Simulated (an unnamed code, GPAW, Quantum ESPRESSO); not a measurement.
# Monolayer T-CoS2: surface electronic structure, part 5 of 7

Aim: the bands that angle-resolved photoemission would see on monolayer T-CoS2, and the vacuum level.

unnamed code, Quantum ESPRESSO 7.5 and GPAW 26.7.0; DFT, LDA, plane-wave PAW, default files, scalar-relativistic (the session's first sound run).

So far, work function, upper face (eV): step 2 (layer-resolved bands, DOS and potential, LDA) 5.98; step 4 (Quantum ESPRESSO: planar potential) 6.01.

## Step 6: Quantum ESPRESSO: bands

Level of this step: DFT, LDA, plane waves, ultrasoft GBRV pseudopotentials, scalar-relativistic (Quantum ESPRESSO).

The bands are solved at chosen points on the fixed potential, and their plane-wave coefficients give each state's share by layer.

bands.in

```
&control
  calculation = 'bands'
  prefix = 'pes'
  outdir = './tmp'
  pseudo_dir = './pp'
  verbosity = 'high'
/
&system
  ibrav = 0
  nat = 3
  ntyp = 2
  ecutwfc = 40.0
  ecutrho = 200.0
  occupations = 'smearing'
  nbnd = 23
  smearing = 'fd'
  degauss = 0.00367
  nspin = 2
  starting_magnetization(2) = 0.118
/
&electrons
  conv_thr = 3e-09
  mixing_beta = 0.3
  electron_maxstep = 120
  mixing_mode = 'local-TF'
  diago_full_acc = .true.
/
ATOMIC_SPECIES
S 32.0600 s_lda_v1.4.uspp.F.UPF
Co 58.9332 co_lda_v1.2.uspp.F.UPF
CELL_PARAMETERS angstrom
 3.093069226 0.000000000 -0.000000000
 -1.546534613 2.678676525 0.000000000
 -0.000000000 0.000000000 17.538735109
ATOMIC_POSITIONS crystal
S 0.000000000 0.000000000 0.572113144
Co 0.666666667 0.333333333 0.500000000
S 0.333333333 0.666666667 0.427886856
K_POINTS crystal
48
 0.33333333 0.33333333 0.00000000 1
 0.31666667 0.31666667 0.00000000 1
 0.30000000 0.30000000 0.00000000 1
 0.28333333 0.28333333 0.00000000 1
 0.26666667 0.26666667 0.00000000 1
 0.25000000 0.25000000 0.00000000 1
 ! [... 40 more points ...]
 0.36666667 0.26666667 0.00000000 1
 0.35000000 0.30000000 0.00000000 1
```

Started as:

```
> OMP_NUM_THREADS=1 mpirun -n 8 pw.x -nk 8 -in bands.in > bands.out
```

The program printed:

```text
[banner, memory and clock lines left out]
Program PWSCF v.7.5 starts

          URL

     Atomic positions and unit cell read from directory:
     ./tmp/pes.save/

     Message from routine setup:
     using ibrav=0 with symmetry is DISCOURAGED, use correct ibrav instead

     G-vector sticks info

     bravais-lattice index     =            0
     lattice parameter (alat)  =       5.8451  a.u.
     unit-cell volume          =     980.6291 (a.u.)^3
     number of atoms/cell      =            3
     number of atomic types    =            2
     number of electrons       =        29.00
     number of Kohn-Sham states=           23
     kinetic-energy cutoff     =      40.0000  Ry
     charge density cutoff     =     200.0000  Ry
     Exchange-correlation= SLA  PZ   NOGX NOGC
                           (   1   1   0   0   0   0   0)

     celldm(1)=   5.845054  celldm(2)=   0.000000  celldm(3)=   0.000000
     celldm(4)=   0.000000  celldm(5)=   0.000000  celldm(6)=   0.000000

     crystal axes: (cart. coord. in units of alat)
               a(1) = (   1.000000   0.000000  -0.000000 )
               a(2) = (  -0.500000   0.866025   0.000000 )
               a(3) = (  -0.000000   0.000000   5.670334 )

     reciprocal axes: (cart. coord. in units 2 pi/alat)
               b(1) = (  1.000000  0.577350  0.000000 )
               b(2) = ( -0.000000  1.154701 -0.000000 )
               b(3) = (  0.000000  0.000000  0.176356 )

     PseudoPot. # 1 for S  read from file:
     ./pp/s_lda_v1.4.uspp.F.UPF
     Pseudo is Ultrasoft + core correction, Zval =  6.0
     Generated by new atomic code, or converted to UPF format
     Using radial grid of  907 points,  6 beta functions with:
                l(1) =   0
                l(2) =   0
                l(3) =   1
                l(4) =   1
                l(5) =   2
                l(6) =   2
     Q(r) pseudized with  8 coefficients,  rinner =    1.300   1.300   1.300
                                                       1.300   1.300

     PseudoPot. # 2 for Co read from file:
     ./pp/co_lda_v1.2.uspp.F.UPF
     Pseudo is Ultrasoft + core correction, Zval = 17.0
     Generated by new atomic code, or converted to UPF format
     Using radial grid of  863 points,  6 beta functions with:
                l(1) =   0
                l(2) =   0
                l(3) =   1
                l(4) =   1
                l(5) =   2
                l(6) =   2
     Q(r) pseudized with  8 coefficients,  rinner =    1.200   1.200   1.200
                                                       1.200   1.200

     atomic species   valence    mass     pseudopotential
     S                 6.00    32.06000     S ( 1.00)
     Co               17.00    58.93320     Co( 1.00)

     Starting magnetic structure
     atomic species   magnetization
     S               0.000
     Co              0.118

     12 Sym. Ops., with inversion, found ( 6 have fractional translation)

                                    s                        frac. trans.

      isym =  1     identity

 cryst.   s( 1) = (     1          0          0      )
                  (     0          1          0      )
                  (     0          0          1      )

 cart.    s( 1) = (  1.0000000 -0.0000000  0.0000000 )
                  (  0.0000000  1.0000000  0.0000000 )
                  (  0.0000000  0.0000000  1.0000000 )

      isym =  2     180 deg rotation - cart. axis [1,0,0]

 cryst.   s( 2) = (     1          0          0      )    f =( -0.3333333 )
                  (    -1         -1          0      )       (  0.3333333 )
                  (     0          0         -1      )       ( -0.0000000 )

 cart.    s( 2) = (  1.0000000 -0.0000000  0.0000000 )    f =( -0.5000000 )
                  (  0.0000000 -1.0000000  0.0000000 )       (  0.2886751 )
                  (  0.0000000  0.0000000 -1.0000000 )       ( -0.0000000 )

      isym =  3     120 deg rotation - cryst. axis [0,0,1]

 cryst.   s( 3) = (     0          1          0      )
                  (    -1         -1          0      )
                  (     0          0          1      )

 cart.    s( 3) = ( -0.5000000 -0.8660254  0.0000000 )
                  (  0.8660254 -0.5000000  0.0000000 )
                  (  0.0000000  0.0000000  1.0000000 )

      isym =  4     120 deg rotation - cryst. axis [0,0,-1]

 cryst.   s( 4) = (    -1         -1          0      )
                  (     1          0          0      )
                  (     0          0          1      )

 cart.    s( 4) = ( -0.5000000  0.8660254  0.0000000 )
                  ( -0.8660254 -0.5000000  0.0000000 )
                  (  0.0000000  0.0000000  1.0000000 )

      isym =  5     180 deg rotation - cryst. axis [0,1,0]

 cryst.   s( 5) = (    -1         -1          0      )    f =( -0.3333333 )
                  (     0          1          0      )       (  0.3333333 )
                  (     0          0         -1      )       ( -0.0000000 )

 cart.    s( 5) = ( -0.5000000 -0.8660254  0.0000000 )    f =( -0.5000000 )
                  ( -0.8660254  0.5000000  0.0000000 )       (  0.2886751 )
                  (  0.0000000  0.0000000 -1.0000000 )       ( -0.0000000 )

      isym =  6     180 deg rotation - cryst. axis [1,1,0]

 cryst.   s( 6) = (     0          1          0      )    f =( -0.3333333 )
                  (     1          0          0      )       (  0.3333333 )
                  (     0          0         -1      )       ( -0.0000000 )

 cart.    s( 6) = ( -0.5000000  0.8660254  0.0000000 )    f =( -0.5000000 )
                  (  0.8660254  0.5000000  0.0000000 )       (  0.2886751 )
                  (  0.0000000  0.0000000 -1.0000000 )       ( -0.0000000 )

      isym =  7     inversion

 cryst.   s( 7) = (    -1          0          0      )    f =( -0.3333333 )
                  (     0         -1          0      )       (  0.3333333 )
                  (     0          0         -1      )       ( -0.0000000 )

 cart.    s( 7) = ( -1.0000000  0.0000000  0.0000000 )    f =( -0.5000000 )
                  (  0.0000000 -1.0000000  0.0000000 )       (  0.2886751 )
                  (  0.0000000  0.0000000 -1.0000000 )       ( -0.0000000 )

      isym =  8     inv. 180 deg rotation - cart. axis [1,0,0]

 cryst.   s( 8) = (    -1          0          0      )
                  (     1          1          0      )
                  (     0          0          1      )

 cart.    s( 8) = ( -1.0000000  0.0000000  0.0000000 )
                  (  0.0000000  1.0000000  0.0000000 )
                  (  0.0000000  0.0000000  1.0000000 )

      isym =  9     inv. 120 deg rotation - cryst. axis [0,0,1]

 cryst.   s( 9) = (     0         -1          0      )    f =( -0.3333333 )
[...]
k(   45) = (   0.4000000   0.2000000   0.0000000), wk =   0.0208333
        k(   46) = (   0.3833333   0.2333333   0.0000000), wk =   0.0208333
        k(   47) = (   0.3666667   0.2666667   0.0000000), wk =   0.0208333
        k(   48) = (   0.3500000   0.3000000   0.0000000), wk =   0.0208333

     Dense  grid:    46775 G-vectors     FFT dimensions: (  27,  27, 150)

     Smooth grid:    33571 G-vectors     FFT dimensions: (  24,  24, 135)

     Check: negative core charge=   -0.000009
     Generating pointlists ...
     new r_m :   0.2918 (alat units)  1.7058 (a.u.) for type    1
     new r_m :   0.2918 (alat units)  1.7058 (a.u.) for type    2

     The potential is recalculated from file :
     ./tmp/pes.save/charge-density

     negative rho (up, down):  6.510E-05 6.510E-05
     Starting wfcs are   21 randomized atomic wfcs +    2 random wfcs

     Band Structure Calculation
     Davidson diagonalization with overlap

     Computing kpt #:     1  of    12 on this pool

     Computing kpt #:     2  of    12 on this pool

     Computing kpt #:     3  of    12 on this pool
     c_bands:  1 eigenvalues not converged

     Computing kpt #:     4  of    12 on this pool

     Computing kpt #:     5  of    12 on this pool
     c_bands:  1 eigenvalues not converged

     Computing kpt #:     6  of    12 on this pool

     Computing kpt #:     7  of    12 on this pool
     c_bands:  1 eigenvalues not converged

     Computing kpt #:     8  of    12 on this pool
     c_bands:  1 eigenvalues not converged

     Computing kpt #:     9  of    12 on this pool

     Computing kpt #:    10  of    12 on this pool

     Computing kpt #:    11  of    12 on this pool

     Computing kpt #:    12  of    12 on this pool

     ethr =  1.03E-11,  avg # of iterations = 80.2

     End of band structure calculation

 ------ SPIN UP ------------

          k = 0.3333 0.5774 0.0000 (  4218 PWs)   bands (ev):

   -95.3175 -59.0889 -59.0399 -59.0399 -13.3160 -13.3160  -6.7758  -6.6488
    -6.6488  -4.7692  -4.0982  -4.0982  -2.2292  -1.4758  -1.4758   0.4237
     0.4237   5.8381   7.4201   7.4201   8.6673  10.1002  10.1002

          k = 0.3167 0.5485 0.0000 (  4208 PWs)   bands (ev):

   -95.3175 -59.0889 -59.0411 -59.0385 -13.3721 -13.2846  -6.8940  -6.6843
    -6.4529  -4.7836  -4.1173  -4.0543  -2.2186  -1.5177  -1.4444   0.2772
     0.5894   5.8510   7.1813   7.5911   8.7857   9.8570  10.1656

          k = 0.3000 0.5196 0.0000 (  4190 PWs)   bands (ev):

   -95.3175 -59.0889 -59.0421 -59.0371 -13.4685 -13.2666  -6.9784  -6.7169
    -6.2044  -4.8106  -4.1723  -3.9430  -2.1830  -1.5835  -1.4084   0.1511
     0.7664   5.8960   6.8611   7.8011   9.0291   9.4630  10.0191

          k = 0.2833 0.4907 0.0000 (  4194 PWs)   bands (ev):

   -95.3176 -59.0890 -59.0427 -59.0356 -13.6057 -13.2650  -6.9841  -6.7408
    -5.9516  -4.8260  -4.2667  -3.7864  -2.1197  -1.6713  -1.3658   0.0537
     0.9352   5.9758   6.5523   8.0363   8.9953   9.2374   9.6882

          k = 0.2667 0.4619 0.0000 (  4212 PWs)   bands (ev):

   -95.3176 -59.0892 -59.0430 -59.0342 -13.7801 -13.2817  -6.9117  -6.7501
    -5.7036  -4.8157  -4.3984  -3.5998  -2.0313  -1.7740  -1.3168  -0.0110
     1.0776   6.0857   6.2938   8.2523   8.5478   9.1911   9.3728

          k = 0.2500 0.4330 0.0000 (  4210 PWs)   bands (ev):

   -95.3177 -59.0894 -59.0428 -59.0327 -13.9850 -13.3175  -6.7678  -6.7397
    -5.4697  -4.7740  -4.5600  -3.3919  -1.9459  -1.8588  -1.2637  -0.0422
     1.1780   6.1024   6.2118   8.0072   8.5460   8.8606   9.0024

          k = 0.2333 0.4041 0.0000 (  4218 PWs)   bands (ev):

   -95.3178 -59.0896 -59.0422 -59.0313 -14.2121 -13.3719  -6.7061  -6.5620
    -5.2636  -4.7372  -4.7003  -3.1685  -2.0151  -1.7711  -1.2096  -0.0397
     1.2264   5.9803   6.3232   7.6081   8.4086   8.4516   8.8774

          k = 0.2167 0.3753 0.0000 (  4204 PWs)   bands (ev):

   -95.3180 -59.0898 -59.0413 -59.0300 -14.4526 -13.4429  -6.6478  -6.3068
    -5.1373  -4.8752  -4.5961  -2.9340  -2.1124  -1.6370  -1.1586  -0.0014
     1.2213   5.9130   6.3539   7.2910   8.0690   8.0816   8.7194

          k = 0.2000 0.3464 0.0000 (  4206 PWs)   bands (ev):

[...]
1.1710   5.8680   6.2259   7.0792   7.7790   7.8010   8.5980

          k = 0.1833 0.3175 0.0000 (  4200 PWs)   bands (ev):

[...]
1.0913   5.8035   5.9723   6.8713   7.5550   7.6731   8.5438

          k = 0.1667 0.2887 0.0000 (  4194 PWs)   bands (ev):

[...]
1.0009   5.6797   5.6907   6.6136   7.3969   7.6446   8.5480

          k = 0.1500 0.2598 0.0000 (  4184 PWs)   bands (ev):

[...]
0.9191   5.3912   5.5307   6.3424   7.2677   7.6511   8.5237

          k = 0.1333 0.2309 0.0000 (  4174 PWs)   bands (ev):

[...]
0.8640   5.1224   5.3444   6.0833   7.1320   7.6766   8.3413

          k = 0.1167 0.2021 0.0000 (  4156 PWs)   bands (ev):

[...]
1.0540   4.8795   5.1531   5.8466   6.9776   7.7245   8.0923

          k = 0.1000 0.1732 0.0000 (  4152 PWs)   bands (ev):

[...]
1.2919   4.6654   4.9717   5.6366   6.8091   7.7977   7.8312

          k = 0.0833 0.1443 0.0000 (  4144 PWs)   bands (ev):

[...]
1.5081   4.4814   4.8090   5.4553   6.6340   7.5726   7.8901

[...]
------ SPIN DOWN ----------

[...]
k = 0.4667 0.3464 0.0000 (  4204 PWs)   bands (ev):

[...]
1.2767   4.9412   6.0268   6.7180   6.9868   8.7798   9.0213

          k = 0.4500 0.3753 0.0000 (  4202 PWs)   bands (ev):

[...]
1.2367   5.1539   6.2541   7.0779   7.1885   8.4496   9.1111

          k = 0.4333 0.4041 0.0000 (  4208 PWs)   bands (ev):

[...]
1.1778   5.3798   6.4534   7.4895   7.5997   8.1142   9.2400

          k = 0.4167 0.4330 0.0000 (  4204 PWs)   bands (ev):

[...]
1.0982   5.5781   6.6492   7.7039   8.0053   8.2039   9.4148

          k = 0.4000 0.4619 0.0000 (  4206 PWs)   bands (ev):

   -95.3176 -59.0891 -59.0448 -59.0335 -13.5073 -13.3762  -7.5312  -6.5568
    -5.5054  -4.8965  -4.1471  -3.7048  -2.1712  -1.6793  -1.4872   0.2914
     0.9967   5.7259   6.8567   7.4908   8.4793   8.8072   9.6474

          k = 0.3833 0.4907 0.0000 (  4198 PWs)   bands (ev):

   -95.3176 -59.0891 -59.0437 -59.0352 -13.4566 -13.3342  -7.3566  -6.5680
    -5.8478  -4.8656  -4.1497  -3.8363  -2.1843  -1.6046  -1.4648   0.2090
     0.8738   5.8144   7.0755   7.3268   9.0496   9.3037   9.6241

          k = 0.3667 0.5196 0.0000 (  4194 PWs)   bands (ev):

   -95.3176 -59.0890 -59.0425 -59.0369 -13.4056 -13.3048  -7.1608  -6.5877
    -6.1798  -4.8244  -4.1287  -3.9643  -2.2035  -1.5482  -1.4532   0.2123
     0.7326   5.8471   7.2656   7.2890   9.1853   9.6184   9.6596

          k = 0.3500 0.5485 0.0000 (  4202 PWs)   bands (ev):

   -95.3175 -59.0890 -59.0413 -59.0385 -13.3575 -13.2959  -6.9487  -6.6154
    -6.4707  -4.7856  -4.1062  -4.0623  -2.2213  -1.5078  -1.4556   0.2905
     0.5793   5.8449   7.3041   7.4436   8.8161   9.9163  10.0513

     XML data file, pseudopotentials, collected wavefunctions

```

A(k,E), total, spin up over k along the path and E. Zero: Fermi level.

Ten even steps from '_' (0.01 eV⁻¹) to '@' (4.47 eV⁻¹), each cell a mean:
```
##--______::--..________________::==--..____________::--==##
__::--====::__________..::....__________________________..__
________________::==**######**====::________________________
______..::--==****==::______..====++==..____________________
##**======++==--..______________..::==####--::....::--==**##
::--++**==....----....------::..::::____::++++++++****==--::
====--::--++##++++####--::--**##++++==::....::--++++========
________..--....__..::%%@@%%--....::==++====**##--__________
______..--________++##==--==##++==----++##**==----..________
____::::______..**--__________--::........::----++**==..____
**++::______::++::______________::________________::====****
----==::::====--__________________::________________..------
======**##==::::--------==--------++++====**########========
______::==--==::..::++++==++++::..__----==::......::==..____
____::::__--==..----..________::--..::==______________--____
__--::__..::--##--______________::##--::--____________..--__
##==::==++==::..----..______..----..--::..------------==++##
******++::__________::--==----..______::::______________--**
________________________________________::::__________--::__
__________________________________________::--..::----..____
____________________________________________..::::..________
____________________________________________________________
```
Columns: k along the path (Å⁻¹) from 0 to 3.20; rows upwards: E (eV) from -7.7 to 1.61.

Peaks of A(k,E) at the labelled points: for each region the eleven nearest the zero at most, each over 6 % of that point's highest, and the highest may be left out; weight and spread sum the levels within three half widths or 0.3 eV, so near peaks share levels. Peaks of the spectral function, the first 40 of 53 rows:

```tsv
point	weight on	E (eV)	A (1/eV)	weight near the peak	rms spread of levels (eV)
K	total	-5.56	18.19	6	0.06
K	total	-3.68	8.243	2	0
K	total	-3.02	15.85	4	0
K	total	-1.14	8.193	2	0
K	total	-0.38	15.91	4	0
K	total	1.52	15.79	4	0
K	top	-5.56	0.755	0.246	0.06
K	top	-3.68	0.568	0.134	0
K	top	-3.02	2.353	0.598	0
K	top	-0.38	1.023	0.258	0
K	top	1.52	1.815	0.46	0
K	middle	-5.56	4.351	1.318	0.054
K	middle	-3.02	5.693	1.444	0
K	middle	-1.14	5.93	1.459	0
K	middle	-0.38	9.715	2.444	0
K	middle	1.52	5.459	1.38	0
Γ	total	-5.8	7.906	2	0
Γ	total	-3.9	15.96	4	0
Γ	total	-1.72	16.67	6	0.111
Γ	total	-1.48	9.79	6	0.111
Γ	total	-0.84	8.148	2	0
Γ	total	0.72	15.99	4	0
Γ	top	-5.8	1.246	0.317	0
Γ	top	-3.9	0.154	0.037	0
Γ	top	-1.48	1.785	0.452	0.03
Γ	top	-0.84	1.032	0.256	0
Γ	top	0.72	0.732	0.182	0
Γ	middle	-5.8	2.915	0.736	0
Γ	middle	-3.9	8.432	2.115	0
Γ	middle	-1.72	11.65	3.26	0.073
Γ	middle	-0.84	2.57	0.623	0
Γ	middle	0.72	1.283	0.316	0
M	total	-6.94	7.934	2	0
M	total	-5.48	7.974	2	0
M	total	-3.76	13.63	4	0.033
M	total	-2.26	8.303	2	0
M	total	-1.68	10.59	4	0.064
M	total	-1.58	10.62	4	0.064
M	total	-0.96	8.511	2	0
M	total	-0.56	8.381	2	0
```

Levels are drawn here with a half width of 0.08 eV, so heights of A(k,E) don't compare between steps with other widths.

(Continued in part 6 of 7.)

[Logs are printed without paths, hosts, clocks, repeated set-up lines and the standing remarks that a program may print on its own settings, such as how far it seeks lower states.]

[Hosts, paths, dates, database ids (printed as entryN), source tags and the programs' standing remarks are cut or masked in the printed files.]

[Maps of the electrostatic potential energy from the unnamed code leave out the sawtooth potential of an applied field or a dipole correction, so their vacuum need not be flat; work functions include it.]
